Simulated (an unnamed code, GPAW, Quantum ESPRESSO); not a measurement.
# Bands by layer and vacuum level of monolayer T-NiS2, part 2 of 3

Wanted: the bands by layer, the work function or ionisation potential, and valence spectra of monolayer T-NiS2.

unnamed code, Quantum ESPRESSO 7.5 and GPAW 26.7.0; DFT, PBEsol, plane-wave PAW, default files, scalar-relativistic (the session's first sound run).

So far, gap on the k-mesh (eV): step 3 (relaxation) 0.763.

**4. Bands by layer (continued)**

Regions along c: top from 10.3 to 13.8 Å, middle from 8.1 to 9.3 Å.

States with weight above 0.08 nearest the zero at K of the zone, within the window kept, -6.7 to 6.2 eV (levels that the program groups as degenerate share a row):

```csv
E (eV),"weight, total","weight, top","weight, middle",spin
-3.35,2.00,0.18,1.29,down
-3.35,2.00,0.18,1.29,up
-3.22,1.00,0.08,0.08,down
-3.22,1.00,0.08,0.08,up
-2.44,1.00,0.00,0.85,down
-2.44,1.00,0.00,0.85,up
-1.55,2.00,0.10,1.52,down
-1.55,2.00,0.10,1.52,up
0.78,2.00,0.21,0.92,down
0.78,2.00,0.21,0.92,up
```

States with weight above 0.08 nearest the zero at Γ of the zone, within the window kept, -6.7 to 6.2 eV (levels that the program groups as degenerate share a row):

```csv
E (eV),"weight, total","weight, top","weight, middle",spin
-2.71,2.00,0.00,1.75,down
-2.71,2.00,0.00,1.75,up
-1.48,1.00,0.08,0.60,down
-1.48,1.00,0.08,0.60,up
-0.91,1.00,0.22,0.26,down
-0.91,1.00,0.22,0.26,up
0.00,2.00,0.11,0.27,down
0.00,2.00,0.11,0.27,up
1.95,2.00,0.11,0.78,down
1.95,2.00,0.11,0.78,up
```

States with weight above 0.08 nearest the zero at M of the zone, within the window kept, -6.7 to 6.2 eV (levels that the program groups as degenerate share a row):

```csv
E (eV),"weight, total","weight, top","weight, middle",spin
-2.30,1.00,0.00,0.95,down
-2.30,1.00,0.00,0.95,up
-2.03,1.00,0.19,0.23,down
-2.03,1.00,0.19,0.23,up
-1.97,1.00,0.03,0.82,down
-1.97,1.00,0.03,0.82,up
1.34,1.00,0.11,0.55,down
1.34,1.00,0.11,0.55,up
1.72,1.00,0.07,0.35,down
1.72,1.00,0.07,0.35,up
```

The largest force component on a free atom is 0.051 eV/Å, a little over the usual target of 0.03 eV/Å. The starting moments died away, so the state found is non-magnetic.

**5. The same cell in Quantum ESPRESSO**

This step: DFT, PBEsol, plane waves, ultrasoft GBRV pseudopotentials, scalar-relativistic (Quantum ESPRESSO 7.5).

The main run's cell is run in Quantum ESPRESSO, with other potentials, to see which digits hang on the program.

File scf.in:

```
&control
  calculation = 'scf'
  prefix = 'pes'
  outdir = './tmp'
  pseudo_dir = './pp'
  tprnfor = .true.
/
&system
  ibrav = 0
  nat = 3
  ntyp = 2
  ecutwfc = 40.0
  ecutrho = 200.0
  occupations = 'smearing'
  nbnd = 24
  smearing = 'fd'
  degauss = 0.00147
  nspin = 2
  starting_magnetization(2) = 0.056
/
&electrons
  conv_thr = 1.8e-08
  mixing_beta = 0.3
  electron_maxstep = 120
  mixing_mode = 'local-TF'
/
ATOMIC_SPECIES
S 32.0600 s_pbesol_v1.4.uspp.F.UPF
Ni 58.6934 ni_pbesol_v1.4.uspp.F.UPF
CELL_PARAMETERS angstrom
 3.282182835 0.000000000 -0.000000000
 -1.641091417 2.842453715 -0.000000000
 -0.000000000 -0.000000000 17.360152070
ATOMIC_POSITIONS crystal
S -0.000000000 0.000000000 0.566878279
Ni 0.666666667 0.333333333 0.500000000
S 0.333333333 0.666666667 0.433121721
K_POINTS automatic
12 12 1 0 0 0
```

Launch:

```console
> OMP_NUM_THREADS=1 mpirun -n 4 pw.x -nk 4 -in scf.in > scf.out
```

Numbers from this step:

| Quantity | Value |
| --- | --- |
| free energy | -5322.1112 eV |
| Fermi energy | -1.060 eV |
| gap on the k-mesh | 0.4828 eV |

**6. Quantum ESPRESSO: planar potential**

pp.x writes the bare plus Hartree potential and average.x takes its planar mean, whose flat part in the vacuum is the vacuum level.

File pp.in:

```
&inputpp
  prefix = 'pes'
  outdir = './tmp'
  filplot = 'v.dat'
  plot_num = 11
/
```

File average.in:

```
1
v.dat
1.0
400
3
3.779
```

Launch:

```console
> OMP_NUM_THREADS=1 pp.x -in pp.in > pp.out
> OMP_NUM_THREADS=1 average.x < average.in > average.out
```

This step gave:

```
ionisation potential, upper face : 5.688 eV
ionisation potential, lower face : 5.688 eV
```

From the valence-band maximum. The planar mean, electrostatic potential by z:

```csv
z (Å),"planar mean, electrostatic potential (eV)"
0.0,5.69
0.5,5.69
1.0,5.69
1.5,5.69
2.0,5.69
2.5,5.69
3.0,5.69
3.5,5.69
4.0,5.69
4.5,5.68
5.0,5.67
5.5,5.59
6.0,5.25
6.5,3.65
7.0,-3.50
7.5,-12.9
8.0,-8.90
8.5,-13.3
9.0,-11.1
9.5,-10.6
10.0,-11.6
10.5,-0.435
11.0,4.36
11.5,5.40
12.0,5.62
12.5,5.67
13.0,5.68
13.5,5.69
14.0,5.69
14.5,5.69
15.0,5.69
15.5,5.69
16.0,5.69
16.5,5.69
17.0,5.69
```

**7. Projected DOS and spectra**

projwfc.x splits the states by atom and shell, which the spectra need, since each shell has its own cross section.

File projwfc.in:

```
&projwfc
  prefix = 'pes'
  outdir = './tmp'
  filpdos = 'pes'
  ngauss = 0
  degauss = 0.00882
  DeltaE = 0.05
  Emin = -31.06
  Emax = 10.94
/
```

Launch:

```console
> OMP_NUM_THREADS=1 mpirun -n 4 projwfc.x -in projwfc.in > projwfc.out
```

This step gave:

| Quantity | Value |
| --- | --- |
| gap from the DOS mesh | 0.483 eV |
| share of occupied states in no projected shell | 0.0078 of the occupied states in the window |

Maxima picked by a test of local sharpness, so broad peaks and shoulders can be missing; peaks within 0.45 eV of a curve's cut are left out. Valence peaks, by row:

```csv
photon energy (eV),binding energy (eV),height (% of the maximum within 13 eV),main shell,its share (%)
21.2,5.019,83.62,S 3p,75.25
21.2,4.269,85.71,S 3p,62.77
21.2,2.119,100,Ni 3d,58.65
21.2,0.819,70.31,S 3p,77.39
150,12.37,9.042,S 3s,69.77
150,4.269,56.21,Ni 3d,87.13
150,2.219,100,Ni 3d,94.69
1487,12.42,59.06,S 3s,93.41
1487,4.269,62.31,Ni 3d,70.28
1487,2.219,100,Ni 3d,84.67
2984,12.42,100,S 3s,96.05
2984,4.319,49.18,Ni 3d,57.41
2984,2.169,73.71,Ni 3d,73.55
5415,12.42,100,S 3s,97.09
5415,4.969,31.02,S 3s,32.76
5415,2.169,38.27,Ni 3d,58.43
```

Spectra as before, but with a recipe of its own (widths, and in some runs the light), which changes peak heights and what is resolved: Gaussian 0.35 eV, Lorentzian 0.2 eV plus 0.05 times the binding energy, unpolarised light, analyser at 54.7°, emission 30° from the normal, Fermi edge at 300 K; some photon energies differ too.

**8. Quantum ESPRESSO: bands**

The bands are solved at chosen points on the fixed potential, and their plane-wave coefficients give each state's share by layer.

bands.in, as its differences from scf.in of step 5:

```diff
@@ -1,3 +1,3 @@
 &control
-  calculation = 'scf'
+  calculation = 'bands'
   prefix = 'pes'
@@ -5,3 +5,3 @@
   pseudo_dir = './pp'
-  tprnfor = .true.
+  verbosity = 'high'
 /
@@ -25,2 +25,3 @@
   mixing_mode = 'local-TF'
+  diago_full_acc = .true.
 /
@@ -37,3 +38,12 @@
 S 0.333333333 0.666666667 0.433121721
-K_POINTS automatic
-12 12 1 0 0 0
+K_POINTS crystal
+48
+ 0.33333333 0.33333333 0.00000000 1
+ 0.31666667 0.31666667 0.00000000 1
+ 0.30000000 0.30000000 0.00000000 1
+ 0.28333333 0.28333333 0.00000000 1
+ 0.26666667 0.26666667 0.00000000 1
+ 0.25000000 0.25000000 0.00000000 1
+ ! [... 40 more points ...]
+ 0.36666667 0.26666667 0.00000000 1
+ 0.35000000 0.30000000 0.00000000 1
```

Launch:

```console
> OMP_NUM_THREADS=1 mpirun -n 4 pw.x -nk 4 -in bands.in > bands.out
```

A(k,E), total, spin up over k along the path and E. Zero: valence-band maximum.

Values in eV⁻¹, 12 rows by 16 columns, each cell a mean:
```
0.01 0.01 0.01 0.15 1.17 1.54 1.84 1.65 1.38 0.87 0.69 0.70 0.68 0.61 0.03 0.01
0.02 0.02 0.02 0.04 0.10 0.26 0.48 0.37 0.16 0.08 0.07 0.12 0.14 0.07 0.02 0.02
0.04 0.04 0.05 0.05 0.08 0.12 0.18 0.15 0.10 0.08 0.08 0.08 0.09 0.07 0.04 0.04
0.13 0.21 0.26 0.20 0.40 1.04 1.44 1.27 0.79 0.70 0.71 0.80 0.86 0.51 0.20 0.13
1.39 1.24 1.23 1.44 1.32 0.76 0.44 0.57 0.93 0.87 0.92 0.85 0.78 1.13 1.38 1.40
0.31 0.42 0.67 0.95 1.47 1.91 1.72 1.83 1.83 1.27 0.38 0.19 0.15 0.17 0.25 0.30
1.47 1.38 1.45 1.67 1.36 1.22 1.41 1.32 1.20 1.55 1.98 1.38 0.86 1.20 1.45 1.48
1.50 1.85 1.55 1.00 1.11 1.41 1.49 1.46 1.29 1.26 1.58 2.49 3.12 2.42 1.82 1.49
1.96 1.65 1.56 1.56 1.31 0.62 0.46 0.51 0.92 1.21 1.12 1.20 1.17 1.55 1.67 1.97
0.70 1.07 1.50 1.84 1.92 1.81 1.68 1.73 1.90 1.86 1.77 1.43 1.36 1.27 1.28 0.73
1.83 1.48 1.12 0.71 0.50 0.59 0.71 0.66 0.51 0.66 0.85 0.62 0.38 0.49 1.00 1.78
0.15 0.14 0.10 0.08 0.07 0.07 0.07 0.07 0.07 0.08 0.12 0.46 0.71 0.67 0.38 0.16
```
Columns: k along the path (Å⁻¹) from 0 to 3.02; rows upwards: E (eV) from -7.47 to 5.93.

Peaks of A(k,E) at the labelled points: for each region the eleven nearest the zero at most, each over 6 % of that point's highest, and the highest may be left out; weight and spread sum the levels within three half widths or 0.3 eV, so near peaks share levels. Peaks of the spectral function, the first 40 of 61 rows:

```csv
point,weight on,E (eV),A (1/eV),weight near the peak,rms spread of levels (eV)
K,total,-5.49,7.317,6,0.161
K,total,-3.31,9.092,6,0.062
K,total,-2.47,4.072,2,0
K,total,-1.57,6.712,4,0
K,total,0.79,6.456,4,0
K,top,-5.49,0.486,0.378,0.155
K,top,-3.33,1.222,0.813,0.058
K,top,-1.57,0.676,0.408,0
K,top,0.79,1.02,0.636,0
K,middle,-5.49,1.885,1.461,0.154
K,middle,-3.35,3.168,1.917,0.029
K,middle,-2.47,2.351,1.27,0
K,middle,-1.57,3.589,2.16,0
K,middle,0.79,1.653,1.013,0
Γ,total,-5.43,3.716,2,0
Γ,total,-4.73,6.691,4,0
Γ,total,-2.73,6.619,4,0
Γ,total,-1.49,3.849,4,0.297
Γ,total,-0.91,3.947,4,0.297
Γ,total,-0.01,6.693,4,0
Γ,total,1.95,6.518,4,0
Γ,total,4.97,4.522,4,0.15
Γ,total,5.19,4.659,4,0.15
Γ,top,-5.43,0.614,0.379,0
Γ,top,-4.75,0.143,0.057,0
Γ,top,-1.49,0.55,0.742,0.289
Γ,top,-0.91,0.793,0.742,0.289
Γ,top,-0.01,0.465,0.26,0
Γ,top,1.95,0.526,0.319,0
Γ,top,5.19,1.19,1.011,0.149
Γ,middle,-5.41,1.485,0.742,0
Γ,middle,-4.71,3.789,2.296,0
Γ,middle,-2.73,4.871,3.007,0
Γ,middle,-1.49,1.291,1.173,0.294
Γ,middle,-0.91,1.036,1.173,0.294
Γ,middle,-0.01,0.878,0.487,0
Γ,middle,1.95,1.259,0.771,0
Γ,middle,5.23,0.382,0.222,0.084
M,total,-6.73,3.3,2,0
M,total,-5.07,3.596,2,0
```

Levels are drawn here with a half width of 0.2 eV, so heights of A(k,E) don't compare between steps with other widths.

**9. GPAW, plane waves**

This step: DFT, PBEsol, PAW datasets of GPAW, plane waves, scalar-relativistic (GPAW 26.7.0).

GPAW, with its own PAW datasets and plane waves, is a further check on the main run's cell.

File run.py:

```python
import json
import numpy as np
from ase import Atoms
from ase.parallel import paropen
from gpaw import GPAW, PW, FermiDirac, Mixer, MixerDif, setup_paths

setup_paths.insert(0, '.')
atoms = Atoms(['S', 'Ni', 'S'],
              cell=[[3.282183, 0.0, -0.0], [-1.641091, 2.842454, -0.0], [-0.0, -0.0, 17.360152]],
              scaled_positions=[[-0.0, 0.0, 0.566878], [0.666667, 0.333333, 0.5], [0.333333, 0.666667, 0.433122]],
              pbc=(True, True, True),
              magmoms=[0.0, 1.0, 0.0])
params = dict(mode=PW(420),
              xc='PBEsol',
              kpts={'size': (12, 12, 1), 'gamma': True},
              occupations=FermiDirac(0.02),
              nbands=-8,
              maxiter=200,
              txt='gs.txt',
              mixer=MixerDif(0.05, 8, 80))
atoms.calc = calc = GPAW(**params)
atoms.get_potential_energy()
ef = calc.get_fermi_level()
nk, ns = len(calc.get_ibz_k_points()), calc.get_number_of_spins()
out = dict(free=atoms.get_potential_energy(force_consistent=True), ef=ef, nel=calc.get_number_of_electrons(), cell=atoms.cell[:], frac=atoms.get_scaled_positions(wrap=False),
           eig=[[calc.get_eigenvalues(k, s) for k in range(nk)] for s in range(ns)], forces=atoms.get_forces(apply_constraint=False), moments=atoms.get_magnetic_moments())
out['v'] = calc.get_electrostatic_potential().mean(axis=(0, 1))
out['site_potential'] = calc.get_atomic_electrostatic_potentials()
dos = calc.dos(shift_fermi_level=False)
e = ef + np.arange(-30, 12, 0.05)
out['e'], out['dos'] = e - ef, dos.raw_dos(e, width=0.12)
kpts = [[0.333333, 0.333333, 0.0], [0.316667, 0.316667, 0.0], [0.3, 0.3, 0.0], [0.283333, 0.283333, 0.0], ..., [0.35, 0.3, 0.0]]  # list cut here
bands = calc.fixed_density(kpts=kpts, symmetry='off', txt='bands.txt', convergence={'bands': -2})
out['band_e'] = [[bands.get_eigenvalues(k, s) for k in range(len(kpts))] for s in range(ns)]
bands.write('bands.gpw', mode='all')
with paropen('out.json', 'w') as f:
    json.dump(out, f, default=lambda a: a.tolist())
```

Launch:

```console
> gpaw-setup -f PBEsol S > setup.log
> gpaw-setup -f PBEsol Ni > setup.log
> OMP_NUM_THREADS=1 mpirun -n 4 gpaw python run.py > run.log
```

Numbers from this step:

- free energy: -17.44 eV
- Fermi energy: -1.849 eV
- absolute magnetization: 0 μB
- gap on the k-mesh: 0.5209 eV
- ionisation potential, upper face: 5.7 eV
- upper vacuum level less the lowest empty level (Kohn–Sham affinity): 5.179 eV
- ionisation potential, lower face: 5.7 eV

A(k,E), total, spin up over k along the path and E. Zero: valence-band maximum.

Ten even steps from '_' (0.00 eV⁻¹) to '@' (5.42 eV⁻¹), each cell a mean:
```
________________====--......::====::::::..______..::________
____________________::--====::__________..::::::..__________
____________________________________________________________
____________________________________________________________
____________________________________________________________
____________________________________________________________
__________________..::==++==--::::::::::::::::::..__________
__..::::::::::::----::______::..______..::------====--::____
====::::::::----::____________..::::::::..__________::--====
____________________..--==--::______________________________
__________::::::==**++::..::==**++==..______________________
__..::::::__--++--....::::::....::--++==::__________________
++==--::--++--__..::::::::::::::..__::--==++--::==++++====++
::::--++==::::::..______..______..::::::==++%%@@##++==--::::
::--::__________--==++======++++--::::::::::::..::::::::--::
++++====--::--==::______________::::________........::==++++
______..--++--..__________________..==============++==..____
____::::..::==++==++++++++++++++======--::........__..::____
++==----==--::::----::::::::::----::::____......::::::::==++
------..______________________________::::____________..::::
__________________________________________::::::::::::..____
____________________________________________________________
```
Columns: k along the path (Å⁻¹) from 0 to 3.02; rows upwards: E (eV) from -7.45 to 5.95.

Peaks of A(k,E) at the labelled points: for each region the eleven nearest the zero at most, each over 6 % of that point's highest, and the highest may be left out; weight and spread sum the levels within three half widths or 0.3 eV, so near peaks share levels. Peaks of the spectral function, the first 40 of 70 rows:

```csv
point,weight on,E (eV),A (1/eV),weight near the peak,rms spread of levels (eV)
K,total,-5.81,8.736,2,0
K,total,-5.49,16.32,4,0
K,total,-3.33,18.77,6,0.053
K,total,-2.45,8.247,2,0
K,total,-1.53,15.85,4,0
K,total,0.83,15.94,4,0
K,top,-5.81,0.459,0.101,0
K,top,-5.49,1.104,0.272,0
K,top,-3.33,3.16,0.929,0.046
K,top,-1.53,2.255,0.571,0
K,top,0.83,2.811,0.706,0
K,middle,-5.81,2.357,0.538,0
K,middle,-5.49,4.443,1.089,0
K,middle,-3.35,5.883,1.586,0.034
K,middle,-2.45,4.906,1.216,0
K,middle,-1.53,6.598,1.666,0
K,middle,0.83,3.149,0.788,0
Γ,total,-5.41,8.105,2,0
Γ,total,-4.71,16.02,4,0
Γ,total,-2.71,16.02,4,0.001
Γ,total,-1.47,8.21,2,0
Γ,total,-0.91,8.267,2,0.001
Γ,total,0.01,15.81,4,0
Γ,total,2.01,15.91,4,0
Γ,total,5.15,9.343,4,0.09
Γ,total,5.33,9.373,4,0.09
Γ,top,-5.41,1.51,0.382,0
Γ,top,-4.71,0.283,0.066,0
Γ,top,-1.47,1.598,0.394,0
Γ,top,-0.91,1.801,0.444,0.001
Γ,top,-0.01,0.966,0.241,0
Γ,top,2.01,1.372,0.344,0
Γ,top,5.15,2.681,1.123,0.09
Γ,top,5.33,2.548,1.123,0.09
Γ,middle,-5.41,2.974,0.725,0
Γ,middle,-4.71,8.51,2.13,0
Γ,middle,-2.71,10.74,2.693,0.001
Γ,middle,-1.47,1.692,0.4,0
Γ,middle,-0.91,2.565,0.627,0.001
Γ,middle,0.01,2.683,0.675,0
```

From the valence-band maximum. The planar mean, electrostatic potential by z:

z (Å), planar mean, electrostatic potential (eV) and a bar from the least value:
```
      0.0        5.7 ##############################
      0.5        5.7 ##############################
      1.0        5.7 ##############################
      1.5        5.7 ##############################
      2.0        5.7 ##############################
      2.5        5.7 ##############################
      3.0        5.7 ##############################
      3.5        5.7 ##############################
      4.0        5.7 ##############################
      4.5        5.7 ##############################
      5.0        5.7 ##############################
      5.5        5.6 ##############################
      6.0        5.3 #############################
      6.5        3.7 ###########################
      7.0       -3.4 ##################
      7.5      -17.5 
      8.0       -8.8 ###########
      8.5      -10.0 ##########
      9.0       -8.7 ###########
      9.5      -11.4 ########
     10.0      -14.9 ###
     10.5       -0.4 ######################
     11.0        4.4 ############################
     11.5        5.4 ##############################
     12.0        5.6 ##############################
     12.5        5.7 ##############################
     13.0        5.7 ##############################
     13.5        5.7 ##############################
     14.0        5.7 ##############################
     14.5        5.7 ##############################
     15.0        5.7 ##############################
     15.5        5.7 ##############################
     16.0        5.7 ##############################
     16.5        5.7 ##############################
     17.0        5.7 ##############################
```

The DOS has structure finer than the step of the table below, so its rows give means over 0.5 eV, whole bins alone (the curve runs from -16.4 to 7.4 eV). Peaks (eV: height): -12.30: 6.39, -5.10: 4.72, -4.40: 4.67, -3.90: 4.20, -2.20: 6.67, 0.80: 3.85, 1.40: 4.52.

DOS against E, zero at the valence-band maximum; means over each step:

```csv
E (eV),DOS (states/eV/cell)
-16.0,0
-15.5,0.0170
-15.0,0.446
-14.5,0.553
-14.0,0.635
-13.5,0.776
-13.0,1.16
-12.5,3.19
-12.0,1.23
-11.5,0
-11.0,0
-10.5,0
-10.0,0
-9.5,0
-9.0,0
-8.5,0
-8.0,0
-7.5,0
-7.0,0.0567
-6.5,0.831
-6.0,1.22
-5.5,2.44
-5.0,3.56
-4.5,3.38
-4.0,3.25
-3.5,2.58
-3.0,2.66
-2.5,3.10
-2.0,4.62
-1.5,3.52
-1.0,2.39
-0.5,2.00
0.0,0.374
0.5,1.19
1.0,2.76
1.5,3.32
2.0,0.723
2.5,6.0e-4
3.0,0
3.5,0
4.0,0
4.5,0
5.0,0.216
5.5,1.50
6.0,1.67
6.5,2.53
7.0,3.07
```

Levels are drawn here with a half width of 0.08 eV, so heights of A(k,E) don't compare between steps with other widths.

(Continued in part 3 of 3.)

[Logs are printed without paths, hosts, clocks, repeated set-up lines and the standing remarks that a program may print on its own settings, such as how far it seeks lower states.]

[Hosts, paths, dates, database ids (printed as entryN), source tags and the programs' standing remarks are cut or masked in the printed files.]

[Maps of the electrostatic potential energy from the unnamed code leave out the sawtooth potential of an applied field or a dipole correction, so their vacuum need not be flat; work functions include it.]
